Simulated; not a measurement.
# CuO in P-1, not its usual structure: parallel and opposed starts

A self-consistent run ends on one state, which hangs on the start. Several orders of CuO in P-1, not its usual structure are therefore started and their energies compared.

Calculated with an electronic-structure code; PBEsol with U = 6 eV on Cu d; plane-wave spin-polarised DFT, collinear, PAW, self-consistent single point; PAW set soft_1.

### Step 1. The starting structure

Symmetry: C2/c, No. 15, monoclinic system. The conventional cell has a = 4.100 Å, b = 4.045 Å, c = 5.176 Å, α = 90.00°, β = 90.27°, γ = 90.00°. Nearest to Cu lie 4 O at 1.94 Å. Nearest to O lie 4 Cu at 1.94 Å. Farther neighbours and most contacts between anions are not listed.

### Step 2. Start 1: ferro ++

The first start has every moment pointing the same way.

The input, input.yaml:

```yaml
crystal:
  lattice:
    - [2.8795009639, 0.0, 0.0]
    - [0.039072758, 2.8792794796, 0.0]
    - [0.0174953863, 0.0172449008, 5.1763391994]
  atoms:
    - { symbol: Cu, position: [0.5, 0.0, 0.5], spin: 1.0 }
    - { symbol: Cu, position: [0.0, 0.5, 0.0], spin: 1.0 }
    - { symbol: O, position: [0.00157603, 0.99832822, 0.2501129] }
    - { symbol: O, position: [0.99842397, 0.00167178, 0.7498871] }
magnetization:
  spin_polarized: true
kpoints:
  mp_grid: { grid: [10, 10, 6] }
hamiltonian:
  xc: pbesol
  hubbard:
    sites: [{ species: Cu, l: d, u_eff: 6.0 }]
    projectors: ortho-atomic
  pseudopotentials: { kind: paw, paw: { folder: soft_1 }, xc_functional: pbe }
scf:
  occupations: { method: fermi_dirac, width: 0.05 }
checkpoint:
  write: ground.run
  compress: false
  write_wavefunctions: false
  write_every: 100000
output:
  write_density: true
  write_potential: true
  elf: true
  volumetric_format: npy
```

The run is started by

```
> dft run input.yaml --threads 4 --pin off --max-ram 8192MiB --backend cpu --events-out ev --progress --plain --runs-dir out
```

Numbers of over 12 decimals in the logs are rounded to 6 here.

What it wrote:

```text
Engine: dft, aarch64-unknown-linux-gnu
Pseudopotentials: kind: paw
Pseudopotential: Cu, paw, valence charge 19, recommended cutoff 420 eV (normal), soft_1/Cu.paw
Pseudopotential: O, paw, valence charge 6, recommended cutoff 420 eV (normal), soft_1/O.paw
Functional definition: PBEsol
  exchange = pbesol_x
  correlation = pbesol_c
Crystal: 4 atoms, lattice volume = 42.916 Å³
Basis set: ecut = 420 eV, 827 PW (Γ)
Bands: 32, of which v1, the nominal top of the filled ones, is band 25 counted from 1 (24 counted from 0)
Symmetry: 2 space group operations
Space group: P-1 (ITA 2), of the structure as read, at distance tolerance 3.5e-5 Å
Magnetic group: BNS 2.4 (UNI 4), of the structure as read, at distance tolerance 3.5e-5 Å
k-points: 304 of 600
Non-local potential: Cu, projectors of the file, l = 0: 3, l = 1: 2, l = 2: 3, l = 3: 1
Non-local potential: O, projectors of the file, l = 0: 2, l = 1: 2, l = 2: 1
PAW form: soft (Blöchl's): semilocal exchange-correlation on the pseudo side does not see the compensation charge
PAW frozen core: Cu, regenerated for the run's functional, and the local potential with it (the file was generated under x = pbe(κ = 0.804, μ = 0.219515), c = pbe(β = 0.066725))
PAW frozen core: O, regenerated for the run's functional, and the local potential with it (the file was generated under x = pbe(κ = 0.804, μ = 0.219515), c = pbe(β = 0.066725))
PAW one-centre angular grid: Cu, 590 points (default); XC on 64 Gauss nodes
PAW one-centre angular grid: O, 110 points (default); XC on 64 Gauss nodes
Initial density: superposition of atomic densities (chi_scale 0.1, normalization cell, long waves kept (reshape's long-wave potential 0.00 eV rms))
Starting moments: Σ|m| = 2 μB on 2 of 4 sites
Initial wavefunctions: pseudopotential atomic-orbital guess
Functional: x = pbesol(κ = 0.804, μ = 0.123457), c = pbesol(β = 0.046)
SCF iter   1: F=—  HF=-14293.481496 eV  |F-HF|=—  |Δ(HF+E_count)|=         —  Δρ=1.21e-1 (↑7.48e-2 ↓1.21e-1)  dr2=1.97e0  dr2_m=3.27e0  M=0.483 μB ∫|m|=0.536 μB  β_m=0.30  ethr=3.10e-3  ⟨swp⟩=5.1  Hψ=66171  notcnv=0  defer=34
preconditioner: auto → Kerker (q_TF=auto, 2.799 Å⁻¹)  [metal: Δε(μ)=0.007 eV  Ē_g=14.572 eV  σ=0.050 eV  W_gap=0.04  n_scr=16 (ndim 8)  ℏωp=33.1 eV  f_vac=0.004  D(μ)=1.22/eV (n_scr^D=6)]
spin=Collinear: Kerker preconditioning applied to the charge; magnetization (m = ρ↑ − ρ↓) channel mixes plain (no charge-response kernel on spin).
SCF iter   2: F=—  HF=-14293.487498 eV  |F-HF|=—  |Δ(HF+E_count)|=   6.00e-3  Δρ=6.68e-2 (↑6.68e-2 ↓6.04e-2)  dr2=1.78e-1  dr2_m=1.44e0  M=0.561 μB ∫|m|=0.610 μB  β_m=0.30  ethr=3.10e-3  ⟨swp⟩=2.4  Hψ=30455  notcnv=0  defer=936
SCF iter   3: F=—  HF=-14293.737671 eV  |F-HF|=—  |Δ(HF+E_count)|=   2.50e-1  Δρ=4.95e-2 (↑4.95e-2 ↓3.90e-2)  dr2=7.63e-2  dr2_m=7.00e-1  M=0.585 μB ∫|m|=0.629 μB  β_m=0.30  ethr=3.55e-4  ⟨swp⟩=2.0  Hψ=32229  notcnv=0  defer=936
SCF iter   4: F=—  HF=-14293.961523 eV  |F-HF|=—  |Δ(HF+E_count)|=   2.24e-1  Δρ=3.43e-2 (↑3.43e-2 ↓2.42e-2)  dr2=3.98e-2  dr2_m=3.27e-1  M=0.614 μB ∫|m|=0.653 μB  β_m=0.30  ethr=1.53e-4  ⟨swp⟩=2.0  Hψ=31951  notcnv=0  defer=932
SCF iter   5: F=—  HF=-14294.023162 eV  |F-HF|=—  |Δ(HF+E_count)|=   6.16e-2  Δρ=2.40e-2 (↑2.40e-2 ↓1.62e-2)  dr2=2.19e-2  dr2_m=1.58e-1  M=0.631 μB ∫|m|=0.667 μB  β_m=0.30  ethr=7.95e-5  ⟨swp⟩=2.0  Hψ=32843  notcnv=0  defer=932
SCF iter   6: F=—  HF=-14294.048128 eV  |F-HF|=—  |Δ(HF+E_count)|=   2.50e-2  Δρ=1.63e-2 (↑1.63e-2 ↓1.20e-2)  dr2=8.67e-3  dr2_m=7.79e-2  M=0.643 μB ∫|m|=0.676 μB  β_m=0.30  ethr=4.38e-5  ⟨swp⟩=1.4  Hψ=19833  notcnv=0  defer=931
SCF iter   7: F=—  HF=-14294.062554 eV  |F-HF|=—  |Δ(HF+E_count)|=   1.44e-2  Δρ=1.46e-2 (↑7.30e-3 ↓1.46e-2)  dr2=1.47e-2  dr2_m=4.62e-2  M=0.633 μB ∫|m|=0.664 μB  β_m=0.30  ethr=1.73e-5  ⟨swp⟩=2.0  Hψ=32477  notcnv=0  defer=933
SCF iter   8: F=—  HF=-14294.069942 eV  |F-HF|=—  |Δ(HF+E_count)|=   7.39e-3  Δρ=8.28e-3 (↑5.84e-3 ↓8.28e-3)  dr2=1.35e-3  dr2_m=1.95e-2  M=0.653 μB ∫|m|=0.683 μB  β_m=1.00  ethr=1.73e-5  ⟨swp⟩=2.4  Hψ=29021  notcnv=0  defer=933
SCF iter   9: F=—  HF=-14294.072296 eV  |F-HF|=—  |Δ(HF+E_count)|=   2.35e-3  Δρ=1.72e-3 (↑1.72e-3 ↓8.94e-4)  dr2=6.04e-4  dr2_m=3.85e-4  M=0.675 μB ∫|m|=0.707 μB  β_m=1.00  ethr=2.70e-6  ⟨swp⟩=2.3  Hψ=33128  notcnv=0  defer=933
SCF iter  10: F=—  HF=-14294.076652 eV  |F-HF|=—  |Δ(HF+E_count)|=   4.36e-3  Δρ=1.30e-3 (↑1.30e-3 ↓6.38e-4)  dr2=3.74e-4  dr2_m=2.06e-4  M=0.692 μB ∫|m|=0.723 μB  β_m=1.00  ethr=1.21e-6  ⟨swp⟩=2.0  Hψ=27539  notcnv=0  defer=933
[...]
spin-set hold released at iteration 27 (site moments' squared step at or under half its running peak, from the soft ceiling on): the magnetisation degrees of freedom join the quasi-Newton model from the next iteration; the mixer history was flushed
[...]
SCF iter  33: F=—  HF=-14294.181759 eV  |F-HF|=—  |Δ(HF+E_count)|=   3.53e-5  Δρ=4.75e-4 (↑1.28e-4 ↓4.75e-4)  dr2=8.74e-5  dr2_m=1.81e-5  M=1.876 μB ∫|m|=1.949 μB  β_m=0.95  ethr=2.40e-7  ⟨swp⟩=2.0  Hψ=34727  notcnv=0  defer=1041
SCF iter  34: F=—  HF=-14294.181777 eV  |F-HF|=—  |Δ(HF+E_count)|=   1.70e-5  Δρ=5.62e-4 (↑2.37e-4 ↓5.62e-4)  dr2=1.56e-4  dr2_m=1.26e-5  M=1.876 μB ∫|m|=1.949 μB  β_m=0.67  ethr=1.75e-7  ⟨swp⟩=2.0  Hψ=33075  notcnv=0  defer=1041
SCF iter  35: F=—  HF=-14294.181737 eV  |F-HF|=—  |Δ(HF+E_count)|=   3.96e-5  Δρ=4.88e-5 (↑1.70e-5 ↓4.88e-5)  dr2=9.46e-7  dr2_m=2.01e-7  M=1.876 μB ∫|m|=1.949 μB  β_m=0.83  ethr=1.75e-7  ⟨swp⟩=2.0  Hψ=32298  notcnv=0  defer=1041
iter 36 met the thresholds in force, and the SCF goes on: an eigenvalue changes by 0.92 meV, over its tolerance of 0.50 meV (output.eigenvalues, Limitations)
SCF iter  36: F=-14294.181738 eV  HF=-14294.181738 eV  |F-HF|=9.71e-10  |Δ(HF+E_count)|=   6.59e-7  Δρ=1.11e-5 (↑4.70e-6 ↓1.11e-5)  dr2=7.02e-8  dr2_m=7.44e-9  M=1.876 μB ∫|m|=1.948 μB  β_m=0.92  ethr=2.00e-10  ⟨swp⟩=5.6  Hψ=61924  notcnv=0
iter 37 met the thresholds in force, and the SCF goes on: an eigenvalue changes by 0.501 meV, over its tolerance of 0.500 meV (output.eigenvalues, Limitations)
SCF iter  37: F=-14294.181738 eV  HF=-14294.181738 eV  |F-HF|=6.18e-9  |Δ(HF+E_count)|=   1.98e-8  Δρ=4.01e-6 (↑1.86e-6 ↓4.01e-6)  dr2=8.30e-9  dr2_m=8.40e-10  M=1.876 μB ∫|m|=1.948 μB  β_m=1.00  ethr=1.40e-10  ⟨swp⟩=1.0  Hψ=49284  notcnv=0
Mixer restart at iter 37: flushing history
SCF iter  38: F=-14294.181737 eV  HF=-14294.181738 eV  |F-HF|=1.28e-7  |Δ(HF+E_count)|=   2.35e-8  Δρ=1.41e-5 (↑6.13e-6 ↓1.41e-5)  dr2=1.17e-7  dr2_m=7.49e-9  M=1.876 μB ∫|m|=1.948 μB  β_m=1.00  ethr=1.66e-11  ⟨swp⟩=2.0  Hψ=33712  notcnv=0  κ⁻¹=1.0e0(r=1)
SCF iter  39: F=-14294.181738 eV  HF=-14294.181738 eV  |F-HF|=1.12e-9  |Δ(HF+E_count)|=   2.33e-8  Δρ=1.35e-6 (↑7.85e-7 ↓1.35e-6)  dr2=1.03e-9  dr2_m=1.59e-10  M=1.876 μB ∫|m|=1.948 μB  ethr=1.66e-11  ⟨swp⟩=1.0  Hψ=55474  notcnv=0
SCF 1 converged in 39 iterations: F = -14294.181738 eV  dr2 = 1.03e-9
  greatest PAW one-centre occupation: 1.000 electrons in one spin orbital (limit 2), on the Cu atom at site 1 (counted from 0), in its partial waves of l = 0
SCF converged after 39 iterations
an eigenvalue changed by more than its tolerance at an iteration that met the thresholds in force, so the SCF went on 2 times, its first undamped step at iteration 37: the last check found none over its tolerance
Magnetization: 1.8758 μB (25.9379 up, 24.0621 down)
Absolute magnetization: 1.9287 μB (∫|ρ↑−ρ↓|, with the PAW one-centre terms)
Spin contamination: 0.0073 ħ² per cell (⟨S²⟩ above its minimum at these occupations)
Per-site moments (μB) at R_I (Å): [(0.575640, 0.798357), (0.575330, 0.798600), (0.333943, 0.798357), (0.333943, 0.798357)]
Free energy (F): -14294.181738 eV
Harris-Foulkes:  -14294.181738 eV  (|F-HF|=1.12e-9)
Internal energy: -14294.175788 eV  (E = F + TS)
E sigma→0 (E₀):  -14294.178763 eV
Entropy (-TS):   -0.005949 eV (-1.487 meV/atom)
Fermi energy:    10.510906 eV
--- Per-component energies (eV) ---
  E_band       = -971.844432
  E_kinetic    = 850.555993
  E_local      = -10927.765670  (includes V_loc(G=0)·N_el)
  E_nonlocal   = 1887.025100
  E_hartree    = 4587.937658
  E_xc         = -275.571793
  E_vxc        = -355.322032  (∫ρ·V_xc dr)
  E_hubbard    = 1.944537  (on-site DFT+U / exact-exchange correction)
  E_vhub       = -52.646752  (the Hubbard potential's part of the band-sum identity)
  E_paw        = -3863.090204  (= ΣΔE_a)
  E_vpaw       = -1549.570642  (= ΣTr[D̂ρ^β])
  E_aug_tail   = 0.003806  (compensation charges beyond the density's cutoff)
  E_ewald      = -6555.698196
  E_core_change = 0.482981  (= ΣΔE_core)
  E_smearing   = -0.005949  (= −TS)
  E_closure    = -0.000000  (closes the sum)
  Σ components = -14294.181738   (vs F -14294.181738, Δ=0.00e0)
--- Band table (eV; the first three rows and the last of 608) ---
  k-point 0 ↑: bands = [... 21 lower, 7.4667, 7.4722, 8.1394, 10.4079, 10.4404, 12.0517, 17.0297, 18.1365, ... 3 higher]
  k-point 1 ↑: bands = [... 21 lower, 7.6656, 7.6744, 7.7794, 10.2779, 10.3086, 12.4534, 16.2481, 19.1207, ... 3 higher]
  k-point 2 ↑: bands = [... 21 lower, 7.1505, 8.0919, 8.1035, 9.9632, 9.9865, 13.3084, 15.2325, 20.6927, ... 3 higher]
  k-point 303 ↓: bands = [... 21 lower, 7.9352, 8.0812, 8.0816, 11.2267, 11.2316, 14.8684, 14.8684, 21.9392, ... 3 higher]
Occupation matrices written to <dir>
```

The job ended after 36 s (4 threads of Arm Neoverse V2, shared host; peak memory 0.91 GiB; 2.2 min of CPU time).

Reading the cycles: dr2 is the Hartree energy of the density residual (eV), the measure of convergence; HF is the Harris–Foulkes estimate of the energy, which meets the free energy F at convergence.

Site moment by atom:

| atom | site moment (μB) |
| --- | --- |
| Cu1 | 0.576 |
| Cu2 | 0.575 |
| O3 | 0.334 |
| O4 | 0.334 |

The run ends ferromagnetic, with moments up to 0.576 μB.

Spin density in the ac plane of the conventional cell at fractional y = 0.002, with atoms of O within 0.2 Å of it.

Values in e/Å³, 17 rows by 14 columns, each cell a mean:
```
0.01 0.00 0.00 0.00 0.00 0.00 0.00 0.00 0.00 0.00 0.00 0.00 0.00 0.00
0.05 0.03 0.01 0.00 0.00 0.00 0.00 0.00 0.00 0.00 0.00 0.00 0.01 0.04
0.27 0.14 0.04 0.01 0.00 0.00 0.00 0.00 0.00 0.00 0.00 0.01 0.07 0.21
0.59 0.32 0.08 0.01 0.00 0.00 0.00 0.00 0.00 0.00 0.00 0.03 0.17 0.47
0.58 0.32 0.08 0.01 0.00 0.00 0.00 0.00 0.00 0.00 0.00 0.03 0.16 0.46
0.26 0.14 0.03 0.01 0.00 0.00 0.00 0.00 0.00 0.00 0.00 0.01 0.07 0.20
0.05 0.03 0.01 0.00 0.00 0.00 0.00 0.00 0.00 0.00 0.00 0.00 0.01 0.04
0.01 0.00 0.00 0.00 0.00 0.00 0.00 0.00 0.00 0.00 0.00 0.00 0.00 0.00
0.00 0.00 0.00 0.00 0.00 0.00 0.00 0.00 0.00 0.00 0.00 0.00 0.00 0.00
0.02 0.01 0.00 0.00 0.00 0.00 0.00 0.00 0.00 0.00 0.00 0.00 0.00 0.01
0.13 0.07 0.02 0.00 0.00 0.00 0.00 0.00 0.00 0.00 0.00 0.01 0.03 0.10
0.45 0.24 0.06 0.01 0.00 0.00 0.00 0.00 0.00 0.00 0.00 0.02 0.12 0.35
0.64 0.35 0.09 0.02 0.00 0.00 0.00 0.00 0.00 0.00 0.01 0.04 0.18 0.51
0.43 0.23 0.06 0.01 0.00 0.00 0.00 0.00 0.00 0.00 0.00 0.02 0.12 0.34
0.12 0.06 0.02 0.00 0.00 0.00 0.00 0.00 0.00 0.00 0.00 0.01 0.03 0.10
0.02 0.01 0.00 0.00 0.00 0.00 0.00 0.00 0.00 0.00 0.00 0.00 0.00 0.01
0.00 0.00 0.00 0.00 0.00 0.00 0.00 0.00 0.00 0.00 0.00 0.00 0.00 0.00
```
Columns run along a (4.1 Å), rows up along c (5.2 Å), edges of the conventional cell, whose origin can differ from the input's. Atoms in or near the plane, at fractional coordinates: O at (0.00, 0.25), O at (0.00, 0.75).

Valence density in the ac plane of the conventional cell at fractional y = 0.002, with atoms of O within 0.2 Å of it. It is the smooth field of the valence electrons, not physical close to the nuclei.

Values in e/Å³, 17 rows by 14 columns, each cell a mean:
```
0.3 0.3 0.3 0.3 0.3 0.2 0.1 0.1 0.1 0.2 0.3 0.3 0.3 0.3
1.0 0.7 0.4 0.3 0.2 0.1 0.1 0.1 0.1 0.2 0.2 0.3 0.5 0.9
3.5 2.2 0.9 0.3 0.2 0.1 0.1 0.1 0.1 0.1 0.2 0.5 1.3 2.9
7.2 4.3 1.4 0.4 0.2 0.1 0.1 0.1 0.1 0.1 0.2 0.7 2.5 5.9
7.1 4.2 1.4 0.4 0.2 0.1 0.1 0.1 0.1 0.1 0.2 0.7 2.5 5.9
3.4 2.1 0.8 0.3 0.2 0.1 0.1 0.1 0.1 0.1 0.2 0.5 1.3 2.9
1.0 0.7 0.4 0.3 0.2 0.1 0.1 0.1 0.1 0.2 0.2 0.3 0.6 0.9
0.3 0.3 0.3 0.3 0.2 0.2 0.1 0.1 0.1 0.2 0.3 0.3 0.3 0.3
0.2 0.3 0.3 0.3 0.3 0.2 0.1 0.1 0.2 0.2 0.3 0.3 0.3 0.3
0.5 0.4 0.3 0.3 0.2 0.2 0.1 0.1 0.1 0.2 0.2 0.3 0.4 0.5
1.9 1.3 0.6 0.3 0.2 0.1 0.1 0.1 0.1 0.1 0.2 0.4 0.9 1.6
5.5 3.3 1.2 0.4 0.2 0.1 0.1 0.1 0.1 0.1 0.2 0.6 2.0 4.5
7.8 4.7 1.5 0.4 0.2 0.1 0.1 0.0 0.1 0.1 0.2 0.8 2.7 6.4
5.4 3.2 1.2 0.4 0.2 0.1 0.1 0.1 0.1 0.1 0.2 0.6 1.9 4.4
1.9 1.2 0.6 0.3 0.2 0.1 0.1 0.1 0.1 0.1 0.2 0.4 0.8 1.6
0.5 0.4 0.3 0.3 0.2 0.2 0.1 0.1 0.1 0.2 0.2 0.3 0.4 0.5
0.2 0.3 0.3 0.3 0.3 0.2 0.1 0.1 0.2 0.2 0.3 0.3 0.3 0.3
```
Columns run along a (4.1 Å), rows up along c (5.2 Å), edges of the conventional cell, whose origin can differ from the input's. Atoms in or near the plane, at fractional coordinates: O at (0.00, 0.25), O at (0.00, 0.75).

ELF in the ac plane of the conventional cell at fractional y = 0.002, with atoms of O within 0.2 Å of it. It is the smooth field of the valence electrons, not physical close to the nuclei.

Values, 17 rows by 14 columns, each cell a mean:
```
0.24 0.19 0.14 0.13 0.14 0.13 0.10 0.09 0.12 0.14 0.14 0.13 0.16 0.22
0.64 0.55 0.34 0.17 0.12 0.11 0.09 0.08 0.10 0.11 0.13 0.23 0.45 0.61
0.73 0.77 0.65 0.35 0.14 0.09 0.06 0.06 0.07 0.10 0.21 0.49 0.73 0.76
0.48 0.72 0.76 0.50 0.19 0.07 0.05 0.04 0.05 0.11 0.31 0.65 0.78 0.62
0.49 0.72 0.76 0.50 0.19 0.07 0.05 0.04 0.05 0.11 0.31 0.65 0.78 0.62
0.74 0.77 0.64 0.34 0.14 0.08 0.06 0.06 0.07 0.10 0.21 0.49 0.73 0.76
0.63 0.54 0.33 0.17 0.12 0.11 0.09 0.08 0.10 0.12 0.13 0.23 0.44 0.60
0.24 0.19 0.14 0.13 0.14 0.13 0.10 0.09 0.12 0.14 0.14 0.13 0.16 0.21
0.12 0.11 0.11 0.13 0.15 0.14 0.11 0.10 0.12 0.15 0.15 0.13 0.11 0.11
0.45 0.36 0.21 0.14 0.13 0.12 0.10 0.09 0.11 0.13 0.13 0.16 0.27 0.41
0.75 0.71 0.51 0.25 0.13 0.09 0.07 0.07 0.09 0.11 0.16 0.35 0.62 0.74
0.62 0.75 0.73 0.45 0.17 0.08 0.05 0.05 0.06 0.10 0.27 0.59 0.77 0.70
0.43 0.70 0.77 0.52 0.20 0.07 0.04 0.04 0.05 0.11 0.33 0.67 0.78 0.58
0.63 0.76 0.72 0.43 0.17 0.08 0.05 0.05 0.06 0.10 0.27 0.59 0.77 0.71
0.74 0.70 0.49 0.24 0.12 0.10 0.08 0.07 0.08 0.11 0.16 0.35 0.61 0.73
0.44 0.34 0.20 0.14 0.13 0.12 0.10 0.09 0.11 0.13 0.13 0.16 0.27 0.40
0.12 0.11 0.11 0.14 0.15 0.14 0.11 0.10 0.12 0.15 0.15 0.12 0.11 0.11
```
Columns run along a (4.1 Å), rows up along c (5.2 Å), edges of the conventional cell, whose origin can differ from the input's. Atoms in or near the plane, at fractional coordinates: O at (0.00, 0.25), O at (0.00, 0.75).

[end of part 1 of 3]

[Logs and program files are shortened in this print: banners, set-up blocks, solver, clock and traceback lines can be left out without a mark of their own.]

[Logs are printed without paths, hosts, clocks, repeated set-up lines and the standing remarks that a program may print on its own settings, such as how far it seeks lower states.]

[Hosts, paths, dates, database ids (printed as entryN), source tags and the programs' standing remarks are cut or masked in the printed files.]

[Where a cell is said to come from a database of computed structures, the database is the Materials Project.]
